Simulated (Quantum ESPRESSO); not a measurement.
Computed results, one entry a study.

**Wannier-interpolated electron–phonon scattering in V (Im-3m)**

Symmetry: Im-3m, No. 229, cubic system. The conventional cell has a = 2.958 Å, b = 2.958 Å, c = 2.958 Å, α = 90.00°, β = 90.00°, γ = 90.00°. V has 8 V at 2.56 Å nearest.

| Quantity | Value |
| --- | --- |
| method | DFT PBEsol, scalar-relativistic, plane waves, PseudoDojo 0.4.1 norm-conserving pseudopotentials |
| program | Quantum ESPRESSO 7.5 |
| settings of one run | cutoff 1142.9 eV, cold occupations, smearing width 0.2721 eV, n Wannier 9, projections V: s;p;d, frozen window top 2.5 eV over the Fermi level, coarse k mesh 8×8×8, 4×4×4 q-mesh, 12×12×12 k-mesh |
| cost | 6 runs, 12 min in all on 8 MPI ranks of Arm Neoverse V2, shared host (the runs of this entry) |
| notes | This run has no spin polarisation, although V can carry a moment. A branch goes imaginary (drawn negative), down to -42.2 cm⁻¹ between Γ and H, between computed points or near Γ, where interpolation can make such dips. Off the zone centre all modes solved on the 4×4×4 mesh are real, but the Fourier interpolation between them turns a branch imaginary, down to 42.2i cm⁻¹. Force constants of long range, as near Kohn anomalies, are cut off by so coarse a mesh; a finer q mesh is needed before couplings can be summed, so the chain stops without λ or ρ. |
| lowest solved frequency off the zone centre | 90.9 cm⁻¹ |
| lowest interpolated frequency on the path | -42.2 cm⁻¹ |
| band error of the Wannier functions | 4 meV r.m.s. |

[Hosts, paths, dates, database ids (printed as entryN), source tags and the programs' standing remarks are cut or masked in the printed files.]
